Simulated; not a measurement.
**Monolayer GaS, strain -1 %: surface electronic structure**

Aim: the bands that angle-resolved photoemission would see on monolayer GaS, strain -1 %, and the vacuum level.

Program: an electronic-structure code. Level of theory: DFT, PBEsol, plane-wave PAW, scalar-relativistic; PAW set soft_1. Results are calculated unless marked as measured.

## Step 1: Starting point

It takes space group P6_3/mmc (No. 194, hexagonal). The conventional cell has a = 3.585 Å, b = 3.585 Å, c = 15.500 Å, α = 90.00°, β = 90.00°, γ = 120.00°. Nearest to Ga lie 3 S at 2.34 Å and 1 Ga at 2.48 Å. Nearest to S lie 3 Ga at 2.34 Å. Farther neighbours and most contacts between anions are not listed.

## Step 2: The crystal that the slab is cut from

The crystal itself, as given and without relaxation, is the reference for what the surface changes.

File input.yaml:

```yaml
crystal:
  lattice:
    - [3.585, 0.0, 0.0]
    - [-1.7925, 3.1047010726, 0.0]
    - [0.0, 0.0, 15.5]
  atoms:
    - { symbol: Ga, position: [0.6666666667, 0.3333333333, 0.83] }
    - { symbol: Ga, position: [0.3333333333, 0.6666666667, 0.33] }
    - { symbol: Ga, position: [0.6666666667, 0.3333333333, 0.67] }
    - { symbol: Ga, position: [0.3333333333, 0.6666666667, 0.17] }
    - { symbol: S, position: [0.6666666667, 0.3333333333, 0.4] }
    - { symbol: S, position: [0.3333333333, 0.6666666667, 0.9] }
    - { symbol: S, position: [0.6666666667, 0.3333333333, 0.1] }
    - { symbol: S, position: [0.3333333333, 0.6666666667, 0.6] }
kpoints:
  mp_grid: { grid: [12, 12, 2] }
scf:
  occupations: { method: fermi_dirac, width: 0.02 }
  n_extra_bands: 12
hamiltonian:
  xc: pbesol
  pseudopotentials: { kind: paw, paw: { folder: soft_1 }, xc_functional: pbe }
output:
  forces: true
  stress: true
  dos:
    projected: true
    de: 0.05
    e_range: [-30, 12]
    nscf_kmesh: { grid: [12, 12, 4] }
```

Run with:

```sh
dft run input.yaml --threads 4 --pin off --max-ram 11264MiB --backend cpu --events-out ev --progress --plain --runs-dir out
```

Numbers of over 12 decimals in the logs are rounded to 6 here.

Log:

```text
scf.n_extra_bands = 12 over 38 filled bands (N_el = 76.0): the run solves 50 bands
Engine: dft, aarch64-unknown-linux-gnu
Pseudopotentials: kind: paw
Pseudopotential: Ga, paw, valence charge 13, recommended cutoff 420 eV (normal), soft_1/Ga.paw
Pseudopotential: S, paw, valence charge 6, recommended cutoff 420 eV (normal), soft_1/S.paw
Functional definition: PBEsol
  exchange = pbesol_x
  correlation = pbesol_c
Crystal: 8 atoms, lattice volume = 172.520 Å³
Basis set: ecut = 420 eV, 3333 PW (Γ), exchange–correlation on 48×48×216 points (8 copies of the dense FFT grid, shifted against one another)
Bands: 50, of which v1, the nominal top of the filled ones, is band 38 counted from 1 (37 counted from 0)
Symmetry: 24 space group operations
Space group: P63/mmc (ITA 194), of the structure as read, at distance tolerance 5.6e-5 Å
k-points: 38 of 288
Non-local potential: Ga, projectors of the file, l = 0: 2, l = 1: 2, l = 2: 3, l = 3: 1
Non-local potential: S, projectors of the file, l = 0: 2, l = 1: 2, l = 2: 1
PAW form: soft (Blöchl's): semilocal exchange-correlation on the pseudo side does not see the compensation charge
PAW frozen core: Ga, regenerated for the run's functional, and the local potential with it (the file was generated under x = pbe(κ = 0.804, μ = 0.219515), c = pbe(β = 0.066725))
PAW frozen core: S, regenerated for the run's functional, and the local potential with it (the file was generated under x = pbe(κ = 0.804, μ = 0.219515), c = pbe(β = 0.066725))
PAW one-centre angular grid: Ga, 590 points (default); XC on 64 Gauss nodes
PAW one-centre angular grid: S, 110 points (default); XC on 64 Gauss nodes
Initial density: superposition of atomic densities (chi_scale 0.1, normalization cell, long waves kept (reshape's long-wave potential 0.58 eV rms))
Initial wavefunctions: pseudopotential atomic-orbital guess
Functional: x = pbesol(κ = 0.804, μ = 0.123457), c = pbesol(β = 0.046)
SCF iter   1: F=—  HF=-18519.970742 eV  |F-HF|=—  |Δ(HF+E_count)|=         —  Δρ=5.03e-2  dr2=1.06e1  ethr=3.10e-3  ⟨swp⟩=6.2  Hψ=7753  notcnv=0  defer=10
preconditioner: auto → Resta (q_TF=auto, 2.380 Å⁻¹)  ε∞=3.5  [insulator: Δε(μ)=1.151 eV  Ē_g=15.438 eV  σ=0.020 eV  W_gap=1.00  n_scr=52 (ndim 8)  ℏωp=24.6 eV  f_vac=0.013  D(μ)=0.00/eV (n_scr^D=0)  ε∞_Penn≈3.5]
SCF iter   2: F=—  HF=-18517.940649 eV  |F-HF|=—  |Δ(HF+E_count)|=    2.03e0  Δρ=2.28e-2  dr2=8.11e-1  ethr=3.10e-3  ⟨swp⟩=4.1  Hψ=4114  notcnv=0  defer=286
SCF iter   3: F=—  HF=-18517.681021 eV  |F-HF|=—  |Δ(HF+E_count)|=   2.60e-1  Δρ=1.03e-2  dr2=1.59e-1  ethr=1.07e-3  ⟨swp⟩=3.1  Hψ=3484  notcnv=0  defer=286
SCF iter   4: F=—  HF=-18517.647442 eV  |F-HF|=—  |Δ(HF+E_count)|=   3.36e-2  Δρ=2.91e-3  dr2=1.15e-2  ethr=2.09e-4  ⟨swp⟩=2.8  Hψ=3355  notcnv=0  defer=286
SCF iter   5: F=—  HF=-18517.644545 eV  |F-HF|=—  |Δ(HF+E_count)|=   2.90e-3  Δρ=1.07e-3  dr2=2.34e-3  ethr=1.51e-5  ⟨swp⟩=2.0  Hψ=3228  notcnv=0  defer=286
SCF iter   6: F=—  HF=-18517.646158 eV  |F-HF|=—  |Δ(HF+E_count)|=   1.61e-3  Δρ=3.20e-4  dr2=1.90e-4  ethr=3.08e-6  ⟨swp⟩=2.0  Hψ=2962  notcnv=0  defer=286
SCF iter   7: F=—  HF=-18517.646415 eV  |F-HF|=—  |Δ(HF+E_count)|=   2.58e-4  Δρ=6.40e-5  dr2=9.17e-6  ethr=2.49e-7  ⟨swp⟩=2.0  Hψ=2229  notcnv=0  defer=286
SCF iter   8: F=—  HF=-18517.646454 eV  |F-HF|=—  |Δ(HF+E_count)|=   3.89e-5  Δρ=1.38e-5  dr2=3.85e-7  ethr=1.21e-8  ⟨swp⟩=2.0  Hψ=2544  notcnv=0  defer=286
SCF iter   9: F=-18517.646455 eV  HF=-18517.646455 eV  |F-HF|=3.94e-8  |Δ(HF+E_count)|=   1.17e-6  Δρ=3.09e-6  dr2=1.94e-8  ethr=1.32e-10  ⟨swp⟩=13.9  Hψ=11080  notcnv=0
SCF 1 converged in 9 iterations: F = -18517.646455 eV  dr2 = 1.94e-8
  greatest PAW one-centre occupation: 0.995 electrons in one spin orbital (limit 2), on the Ga atom at site 2 (counted from 0), in its partial waves of l = 2
NSCF: frozen V_eff on 57 k-points
SCF converged after 9 iterations
Free energy (F): -18517.646455 eV
Harris-Foulkes:  -18517.646455 eV  (|F-HF|=3.94e-8)
Internal energy: -18517.646455 eV  (E = F + TS)
E sigma→0 (E₀):  -18517.646455 eV
Fermi energy:    6.981698 eV
--- Per-component energies (eV) ---
  E_band       = -323.687307
  E_kinetic    = 867.054112
  E_local      = -7926.230764  (includes V_loc(G=0)·N_el)
  E_nonlocal   = -229.318938
  E_hartree    = 4592.108449
  E_xc         = -601.734375
  E_vxc        = -552.361723  (∫ρ·V_xc dr)
  E_paw        = -10177.451027  (= ΣΔE_a)
  E_vpaw       = -1667.049145  (= ΣTr[D̂ρ^β])
  E_aug_tail   = -0.000844  (compensation charges beyond the density's cutoff)
  E_ewald      = -5045.772784
  E_core_change = 3.699714  (= ΣΔE_core)
  E_smearing   = -0.000000  (= −TS)
  E_closure    = 0.000000  (closes the sum)
  Σ components = -18517.646455   (vs F -18517.646455, Δ=0.00e0)
--- Forces (eV/Å), atoms counted from 1 ---
  atom   1  Ga     0.00000000    -0.00000000    -0.21314938
  atom   2  Ga     0.00000000     0.00000000    -0.21314938
  atom   3  Ga    -0.00000000    -0.00000000     0.21314938
  atom   4  Ga     0.00000000     0.00000000     0.21314938
  atom   5  S     -0.00000000     0.00000000    -0.10705417
  atom   6  S     -0.00000000    -0.00000000    -0.10705417
  atom   7  S      0.00000000     0.00000000     0.10705417
  atom   8  S     -0.00000000    -0.00000000     0.10705417
  max |Σ_I F_I| component: 2.78e-17 eV/Å
--- Stress (GPa, compression-positive) ---
       -0.695653       0.000000       0.000000
        0.000000      -0.695653       0.000000
        0.000000       0.000000      -1.122013
  P = ⅓ Tr σ = -0.8378 GPa (-8.378 kbar)
--- Band table (eV; the first three rows and the last of 38) ---
  k-point 0: bands = [... 34 lower, 4.7638, 4.8296, 4.8296, 6.2596, 7.7966, 8.5141, 8.9734, 9.1875, ... 8 higher]
  k-point 1: bands = [... 34 lower, 4.7991, 4.7991, 5.5058, 5.5058, 8.2554, 8.2554, 9.0613, 9.0613, ... 8 higher]
  k-point 2: bands = [... 34 lower, 4.6258, 4.7331, 5.0116, 6.2159, 8.2626, 8.8456, 9.3675, 9.5763, ... 8 higher]
  k-point 37: bands = [... 34 lower, 3.6861, 3.6861, 4.4115, 4.4115, 8.1560, 8.1560, 9.2580, 9.2580, ... 8 higher]
```

Run time: 12 s. Hardware: 4 threads of Arm Neoverse V2, shared host; peak memory 0.63 GiB.

This step gave:

* free energy: -18517.6465 eV
* Fermi energy: 6.982 eV
* symmetry operations: 24
* pressure: -0.8378 GPa
* gap on the k-mesh: 1.463 eV
* zero of energy: valence-band maximum
* share of occupied states in no projected shell: 0.0029 of the occupied states in the window

Simulated valence spectra by photon energy, shown to 13 eV, since a deeper line would dwarf them at some energies; the 100 % can be that line's tail at the edge; this run's widths, added to any smearing of the DOS itself: Gaussian 0.6 eV, Lorentzian 0.05 eV plus 0.08 an eV of depth. Table of intensity by binding energy, zero at the valence-band maximum; values in % of the maximum within 13 eV:

| binding energy (eV) | 21.2 eV | 60 eV | 150 eV | 1486.7 eV | 8047.8 eV |
| --- | --- | --- | --- | --- | --- |
| -1.0 | 1.02 | 1.67 | 1.49 | 1.28 | 0.950 |
| -0.5 | 1.59 | 2.14 | 1.77 | 1.56 | 1.23 |
| 0.0 | 5.55 | 5.05 | 3.28 | 3.09 | 2.88 |
| 0.5 | 17.6 | 13.7 | 7.67 | 7.83 | 8.52 |
| 1.0 | 32.1 | 23.9 | 12.9 | 14.2 | 16.8 |
| 1.5 | 45.1 | 32.9 | 17.6 | 19.4 | 22.1 |
| 2.0 | 71.3 | 51.9 | 27.3 | 26.3 | 23.3 |
| 2.5 | 98.9 | 72.4 | 37.6 | 33.5 | 24.5 |
| 3.0 | 90.4 | 66.0 | 34.6 | 32.0 | 24.8 |
| 3.5 | 68.0 | 50.5 | 26.8 | 26.8 | 24.7 |
| 4.0 | 57.3 | 43.9 | 23.3 | 26.1 | 29.4 |
| 4.5 | 41.5 | 34.1 | 18.4 | 22.0 | 29.1 |
| 5.0 | 20.2 | 20.1 | 11.4 | 14.8 | 23.8 |
| 5.5 | 14.7 | 17.2 | 10.00 | 14.3 | 26.5 |
| 6.0 | 18.8 | 22.6 | 12.6 | 20.5 | 43.0 |
| 6.5 | 26.5 | 33.1 | 17.5 | 32.6 | 74.6 |
| 7.0 | 22.2 | 30.3 | 16.5 | 31.1 | 74.0 |
| 7.5 | 13.4 | 20.6 | 12.5 | 21.1 | 48.6 |
| 8.0 | 5.44 | 11.5 | 9.01 | 11.4 | 20.1 |
| 8.5 | 2.42 | 8.87 | 8.45 | 8.47 | 10.1 |
| 9.0 | 1.45 | 8.98 | 9.32 | 8.50 | 7.73 |
| 9.5 | 1.00 | 10.2 | 10.9 | 9.64 | 7.63 |
| 10.0 | 0.751 | 12.3 | 13.3 | 11.8 | 8.90 |
| 10.5 | 0.591 | 15.8 | 16.9 | 15.3 | 11.9 |
| 11.0 | 0.480 | 22.1 | 22.6 | 21.7 | 18.8 |
| 11.5 | - | 35.0 | 33.1 | 35.3 | 35.9 |
| 12.0 | - | 59.7 | 51.9 | 61.7 | 71.6 |
| 12.5 | - | 84.3 | 74.7 | 87.0 | 99.1 |

The spectra weight each projected shell by its atomic cross section (Dirac–Hartree–Slater) and angular factor, for linear light with the analyser at 0° from the polarisation. Broadening, on top of any smearing of the DOS itself: a Gaussian of 0.6 eV and a Lorentzian of 0.05 eV plus 0.08 times the binding energy (full widths), Fermi edge at 300 K. Curves are cut 10 eV under the photon energy, above any shell that the free atom's threshold puts out of reach, or at the lower edge of the window: 11.2 eV at 21.2 eV, 16.6 eV at 60 eV, 16.6 eV at 150 eV, 16.6 eV at 1486.7 eV and 16.6 eV at 8047.8 eV. Dipole terms alone, which is rough above 3 keV; no background, satellites or final-state effects.

How the area divides among the shells (%):

```csv
shell,21.2 eV,60 eV,150 eV,1486.7 eV,8047.8 eV
Ga 4s,0.2,2.0,0.7,4.9,32.2
Ga 4p,9.3,0.2,0.3,2.5,4.0
Ga 3d,0.0,72.7,88.9,74.6,18.1
S 3s,0.0,9.2,2.9,12.0,42.6
S 3p,90.6,16.0,7.3,6.1,3.1
```

## Step 3: Relaxation

System of this step: GaS. The cell holds 4 atoms: 2 S and 2 Ga. Its edges and angles: a = 3.549 Å, b = 3.549 Å, c = 19.650 Å, α = 90.0°, β = 90.0°, γ = 120.0°. It derives from GaS. How the cell was made: sheets cut from a layered crystal; 1 sheet; biaxial strain (%): -1. Regions: L1, 1 atom (1 S); L2, 1 atom (1 Ga); L3, 1 atom (1 Ga); rest, 1 atom (1 S). Vacuum lies along c.

The cut or typed positions aren't at rest, and spectra shift with geometry, so the relaxation comes first. A dispersion term is on.

File input.yaml:

```yaml
crystal:
  lattice:
    - [3.54915, 0.0, 0.0]
    - [-1.774575, 3.0736540623, 0.0]
    - [0.0, 0.0, 19.65]
  atoms:
    - { symbol: S, position: [0.666666667, 0.333333333, 0.618320611] }
    - { symbol: Ga, position: [0.333333333, 0.666666667, 0.563104326] }
    - { symbol: Ga, position: [0.333333333, 0.666666667, 0.436895674] }
    - { symbol: S, position: [0.666666667, 0.333333333, 0.381679389] }
kpoints:
  mp_grid: { grid: [6, 6, 1] }
scf:
  occupations: { method: fermi_dirac, width: 0.02 }
  n_extra_bands: 8
hamiltonian:
  xc: pbesol
  pseudopotentials: { kind: paw, paw: { folder: soft_1 }, xc_functional: pbe }
  dispersion: d3bj
output:
  forces: true
  write_potential: true
  volumetric_format: []
relax:
  f_tol: 0.03
  max_steps: 45
```

Log:

```text
[...]
Crystal: 4 atoms, lattice volume = 214.359 Å³
Basis set: ecut = 420 eV, 4151 PW (Γ), exchange–correlation on 48×48×270 points (8 copies of the dense FFT grid, shifted against one another)
Bands: 27, of which v1, the nominal top of the filled ones, is band 19 counted from 1 (18 counted from 0)
Symmetry: 12 space group operations
[...]
k-points: 7 of 36 (time reversal used)
[...]
SCF iter   1: F=—  HF=-9259.913176 eV  |F-HF|=—  |Δ(HF+E_count)|=         —  Δρ=2.68e-2  dr2=1.61e0  ethr=3.10e-3  ⟨swp⟩=9.4  Hψ=1170  notcnv=0
[...]
SCF iter   7: F=-9259.501064 eV  HF=-9259.501063 eV  |F-HF|=1.43e-6  |Δ(HF+E_count)|=   1.12e-6  Δρ=3.31e-5  dr2=1.46e-6  ethr=4.15e-8  ⟨swp⟩=11.7  Hψ=1748  notcnv=0
SCF 1 converged in 7 iterations: F = -9259.501064 eV  dr2 = 1.46e-6
[...]
relax step   1: F+E_penalty+E_count = -9259.50106449 eV  Δ(F+E_penalty+E_count) = +0.000e0 eV  max|allowed force component| = 3.958e-1 eV/Å  Δτ_max = 0.0000 Å  (7 SCF iters, dr2 threshold 2.25e-5 eV, accepted)
[...]
iter 1 solved again at ethr=8.09e-6 eV; its pass at ethr=3.10e-3 eV (dr2=3.07e-3 eV) is discarded
[...]
SCF iter   4: F=-9259.511669 eV  HF=-9259.511673 eV  |F-HF|=4.50e-6  |Δ(HF+E_count)|=   6.87e-6  Δρ=5.07e-5  dr2=5.56e-6  ethr=2.58e-8  ⟨swp⟩=11.4  Hψ=1716  notcnv=0
SCF 2 converged in 4 iterations: F = -9259.511669 eV  dr2 = 5.56e-6
relax step   2: F+E_penalty+E_count = -9259.51166877 eV  Δ(F+E_penalty+E_count) = -1.060e-2 eV  max|allowed force component| = 2.259e-2 eV/Å  Δτ_max = 0.0276 Å  (4 SCF iters, dr2 threshold 9.79e-6 eV, accepted)
[...]
SCF iter   4: F=-9259.511673 eV  HF=-9259.511673 eV  |F-HF|=2.16e-8  |Δ(HF+E_count)|=   1.37e-7  Δρ=5.54e-6  dr2=6.66e-8  ethr=2.63e-10  ⟨swp⟩=8.7  Hψ=1332  notcnv=0
SCF 3 converged in 4 iterations: F = -9259.511673 eV  dr2 = 6.66e-8
relax step   3: F+E_penalty+E_count = -9259.51167272 eV  Δ(F+E_penalty+E_count) = -3.952e-6 eV  max|allowed force component| = 2.328e-2 eV/Å  Δτ_max = 0.0000 Å  (4 SCF iters, accepted)
NSCF: frozen V_eff on 7 k-points
the band table was solved once a step of the walk had ended and its energy, with any forces and stress, was formed, with the checks that follow a solve (1331 applications of the Hamiltonian). They found nothing against the state; the energy, forces and stress were not computed again (output.eigenvalues in the input reference)
WARN: The input density's exchange-correlation potential varies sharply where the density is thin. Do not read a vacuum level from v_tot or v_xc, or from such a field of the output density. On a cell that repeats whose density bears no net charge and no dipole along the vacuum's axis use v_es (v_loc + v_h of the components); under efield.dipole_correction with no amplitude use v_es + v_field, which holds any external [...]
SCF converged after 4 iterations
Free energy (F): -9259.511673 eV
[...]
Internal energy: -9259.511673 eV  (E = F + TS)
E sigma→0 (E₀):  -9259.511673 eV
Fermi energy:    -0.290549 eV
[...]
--- Forces (eV/Å), atoms counted from 1 ---
  atom   1  S     -0.00000000     0.00000000     0.01794655
  atom   2  Ga    -0.00000000     0.00000000    -0.02328057
  atom   3  Ga    -0.00000000     0.00000000     0.02328057
  atom   4  S     -0.00000000     0.00000000    -0.01794655
  max |Σ_I F_I| component: 4.63e-17 eV/Å
--- Band table (eV; the first three rows and the last of 7) ---
  k-point 0: bands = [... 15 lower, -2.3003, -2.1983, -2.1983, -1.6577, 1.2362, 2.2144, 3.9087, 3.9087, ... 4 higher]
  k-point 1: bands = [... 15 lower, -3.5998, -2.7212, -2.5734, -1.5427, 2.2012, 2.3883, 3.8699, 4.2745, ... 4 higher]
  k-point 2: bands = [... 15 lower, -3.7275, -3.3933, -3.1850, -1.9662, 1.1759, 1.7818, 3.6130, 3.7016, ... 4 higher]
  k-point 6: bands = [... 15 lower, -5.4121, -3.7870, -3.1200, -2.9249, 1.1021, 2.4919, 3.4636, 4.1970, ... 4 higher]
--- Relaxed structure (3 steps of the walk, 3 accepted, 0 SCFs on fresh bases) ---
  F+E_penalty+E_count = -9259.51167272 eV   max|allowed force component| = 2.328e-2 eV/Å
  atoms:
    - { symbol: S, position: [0.666667, 0.333333, 0.617092] }
    - { symbol: Ga, position: [0.333333, 0.666667, 0.561702] }
    - { symbol: Ga, position: [0.333333, 0.666667, 0.438298] }
    - { symbol: S, position: [0.666667, 0.333333, 0.382908] }
```

Elapsed: 2.8 s, on 4 threads; peak memory 0.47 GiB.

Relaxation path:

```csv
step,energy less that of the first step (eV),largest force component (eV/Å)
1,0.0000,0.3958
2,-0.0106,0.0226
3,-0.0106,0.0233
```

Forces are held to the 12 operations that the run works with; a distortion that breaks them can't arise in this run.

The atoms that moved most (Å):

| atom | dx | dy | dz | length |
| --- | --- | --- | --- | --- |
| Ga2 | 0.000 | 0.000 | -0.028 | 0.028 |
| Ga3 | 0.000 | 0.000 | 0.028 | 0.028 |
| S1 | 0.000 | 0.000 | -0.024 | 0.024 |
| S4 | 0.000 | 0.000 | 0.024 | 0.024 |

The relaxed structure:

```xyz
4
Lattice="3.5492 0.0000 0.0000 -1.7746 3.0737 0.0000 0.0000 0.0000 19.6500" Properties=species:S:1:pos:R:3
S     1.7746    1.0246   12.1259
Ga    0.0000    2.0491   11.0374
Ga    0.0000    2.0491    8.6126
S     1.7746    1.0246    7.5241
```

A gap read on the k-mesh alone can miss the band edges.

This step gave:

```yaml
free_energy: -9259.5117 eV
fermi_energy: -0.2905 eV
symmetry_operations: 12
gap_on_the_k_mesh: 2.490 eV
ionisation_potential_upper_face: 6.275 eV
upper_vacuum_level_less_the_lowest_empty_level_kohn_sham_affinity: 3.784 eV
ionisation_potential_lower_face: 6.275 eV
```

The relaxation ends 2.7 meV an atom lower, with a largest force component of 0.023 eV/Å.

## Step 4: Layer-resolved bands, DOS and potential

The main run: bands along the zone's path, the projected DOS and the planar potential.

File input.yaml:

```yaml
crystal:
  lattice:
    - [3.5491500003, 0.0, 0.0]
    - [-1.7745750001, 3.0736540621, 0.0]
    - [0.0, 0.0, 19.65]
  atoms:
    - { symbol: S, position: [0.6666666667, 0.3333333333, 0.617092292] }
    - { symbol: Ga, position: [0.3333333333, 0.6666666667, 0.5617015797] }
    - { symbol: Ga, position: [0.3333333333, 0.6666666667, 0.4382984203] }
    - { symbol: S, position: [0.6666666667, 0.3333333333, 0.382907708] }
kpoints:
  mp_grid: { grid: [12, 12, 1] }
scf:
  occupations: { method: fermi_dirac, width: 0.02 }
  n_extra_bands: 8
hamiltonian:
  xc: pbesol
  pseudopotentials: { kind: paw, paw: { folder: soft_1 }, xc_functional: pbe }
output:
  forces: true
  write_potential: true
  volumetric_format: []
  dos:
    projected: true
    de: 0.05
    e_range: [-30, 12]
    method: { smearing: { sigma: 0.12, scheme: gaussian } }
  eigenstates:
    kpoints:
      - [0.33333333, 0.33333333, 0.0]
      - [0.31666667, 0.31666667, 0.0]
      - [0.3, 0.3, 0.0]
      - [0.28333333, 0.28333333, 0.0]
      - [0.26666667, 0.26666667, 0.0]
      - [0.25, 0.25, 0.0]
      # [... 40 more points ...]
      - [0.36666667, 0.26666667, 0.0]
      - [0.35, 0.3, 0.0]
    e_range: [-8.0, 6.0]
    unfold:
      supercell_matrix: [[1, 0, 0], [0, 1, 0], [0, 0, 1]]
      layers: { axis: 3, edges: [0.179345, 0.44125, 0.558242, 0.558342, 0.820654] }
```

Log:

```text
[...]
Crystal: 4 atoms, lattice volume = 214.359 Å³
Basis set: ecut = 420 eV, 4151 PW (Γ), exchange–correlation on 48×48×270 points (8 copies of the dense FFT grid, shifted against one another)
Bands: 27, of which v1, the nominal top of the filled ones, is band 19 counted from 1 (18 counted from 0)
Symmetry: 12 space group operations
[...]
k-points: 19 of 144 (time reversal used)
[...]
SCF iter   1: F=—  HF=-9259.227056 eV  |F-HF|=—  |Δ(HF+E_count)|=         —  Δρ=2.67e-2  dr2=1.60e0  ethr=3.10e-3  ⟨swp⟩=9.4  Hψ=3146  notcnv=0
[...]
SCF iter   8: F=-9258.817817 eV  HF=-9258.817817 eV  |F-HF|=2.55e-9  |Δ(HF+E_count)|=   1.82e-6  Δρ=6.34e-6  dr2=8.74e-8  ethr=2.63e-10  ⟨swp⟩=17.7  Hψ=4795  notcnv=0
SCF 1 converged in 8 iterations: F = -9258.817817 eV  dr2 = 8.74e-8
[...]
WARN: The output density's exchange-correlation potential varies sharply where the density is thin. Do not read a vacuum level from v_tot or v_xc, or from such a field of the output density. On a cell that repeats whose density bears no net charge and no dipole along the vacuum's axis use v_es (v_loc + v_h of the components); under efield.dipole_correction with no amplitude use v_es + v_field, which holds any externa [...]
SCF converged after 8 iterations
Free energy (F): -9258.817817 eV
[...]
Internal energy: -9258.817817 eV  (E = F + TS)
E sigma→0 (E₀):  -9258.817817 eV
Fermi energy:    -0.284297 eV
[...]
--- Forces (eV/Å), atoms counted from 1 ---
  atom   1  S      0.00000000     0.00000000     0.07527061
  atom   2  Ga     0.00000000     0.00000000     0.00330393
  atom   3  Ga     0.00000000     0.00000000    -0.00330393
  atom   4  S      0.00000000     0.00000000    -0.07527061
  max |Σ_I F_I| component: 2.59e-16 eV/Å
--- Band table (eV; the first three rows and the last of 19) ---
  k-point 0: bands = [... 15 lower, -2.3042, -2.2023, -2.2023, -1.6600, 1.2343, 2.2128, 3.9076, 3.9076, ... 4 higher]
  k-point 1: bands = [... 15 lower, -2.7151, -2.4249, -2.3090, -1.5890, 1.6502, 2.6103, 3.5598, 4.0529, ... 4 higher]
  k-point 2: bands = [... 15 lower, -3.6030, -2.7249, -2.5772, -1.5451, 2.1991, 2.3871, 3.8681, 4.2731, ... 4 higher]
  k-point 18: bands = [... 15 lower, -5.4151, -3.7896, -3.1230, -2.9264, 1.1006, 2.4899, 3.4623, 4.1952, ... 4 higher]
```

Wall time 9.6 s (4 threads); peak memory 0.54 GiB; 37 s of CPU time.

Numbers from this step:

```yaml
free_energy: -9258.8178 eV
fermi_energy: -0.2843 eV
gap_on_the_k_mesh: 2.491 eV
share_of_occupied_states_in_no_projected_shell: 0.0034 of the occupied states in the window
ionisation_potential_upper_face: 6.277 eV
upper_vacuum_level_less_the_lowest_empty_level_kohn_sham_affinity: 3.786 eV
ionisation_potential_lower_face: 6.277 eV
```

(Part 1 of 3 ends here.)

[Logs are printed without paths, hosts, clocks, repeated set-up lines and the standing remarks that a program may print on its own settings, such as how far it seeks lower states.]

[Hosts, paths, dates, database ids (printed as entryN), source tags and the programs' standing remarks are cut or masked in the printed files.]

[Maps of the electrostatic potential energy from the program leave out the sawtooth potential of an applied field or a dipole correction, so their vacuum need not be flat; work functions include it.]
